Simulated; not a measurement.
# Bi (R-3m, 2 atoms in the cell): energy less the reference against strain, fitted and tested on a withheld row

The database entry behind the starting cell lists a temperature near 78 K, so it need not match the best structure at ambient conditions.

System: Bi (R-3m, 2 atoms in the cell), 2 Bi in the cell. From the study “Bi (R-3m, 2 atoms in the cell) under uniaxial strain along c”.

Method: DFT LDA, scalar-relativistic, plane waves, PAW; PAW set soft_1. Settings shared by all rows: cutoff 420 eV, 12×12×12 k-mesh. Spin-orbit coupling is left out, which can matter for the heavy elements here. The PAW files were made for PBE; the program adapts parts of them to the functional of the run, but their partial waves stay those of PBE, an approximation that was not tested in this session. Only the zone centre was solved, so an instability at another wavevector cannot show here.

Stress is positive in compression; energies are extrapolated to zero smearing, and E0 is that at rest; the edges not held and the atoms are relaxed in each cell; all runs use 12×12×12 k points and Methfessel-Paxton smearing of 0.2 eV.

The table, with one value held back:

```
strain (%)  energy less the reference (meV/atom)
        -4                                     ?
        -3                                 3.364
        -2                                 1.467
        -1                                 0.356
         0                                 0.000
         1                                 0.365
         2                                 1.408
         3                                 3.072
         4                                 5.297
```

**Question.** Fit the rows given and predict the energy less the reference at strain = -4 %.

**Law.** Counted from rest, the energy starts with the square of the strain, and a cubic term holds the first anharmonic part. In symbols, E = c2 x² + c3 x³, x in %, with energy less the reference in meV/atom.

**Fit.** Least squares on 7 rows gives c2 = 0.35633 and c3 = -0.0060212.

```
strain (%)  computed     fit  computed − fit
        -3     3.364  3.3695         -0.0055
        -2     1.467  1.4735         -0.0065
        -1     0.356  0.3624         -0.0064
         1     0.365  0.3503          0.0147
         2     1.408  1.3772          0.0308
         3     3.072  3.0444          0.0276
         4     5.297  5.3159         -0.0189
```

The cubic term is negative, so stretching costs less than compression of the same size.

**Prediction.** At strain = -4 % the law predicts 6.0866 meV/atom. The computed value is 6.090 meV/atom, 0.0034 above the prediction. The row lies beyond the fitted rows, so this is an extrapolation. The miss is smaller than the rms residual of the fit, 0.0185.

Measured cost of this study's runs, whether or not they are used above (LDA, Bi, 2 atoms, k-mesh 12×12×12, cutoff 420 eV), all on 4 threads of Arm Neoverse V1, shared host:

| run | runs | wall time |
| --- | --- | --- |
| cell relaxation | 10 | 15 to 39 s each |
| DFPT phonons | 9 | 36 to 41 s each |

[Logs are printed without paths, hosts, clocks, repeated set-up lines and the standing remarks that a program may print on its own settings, such as how far it seeks lower states.]

[Hosts, paths, dates, database ids (printed as entryN), source tags and the programs' standing remarks are cut or masked in the printed files.]
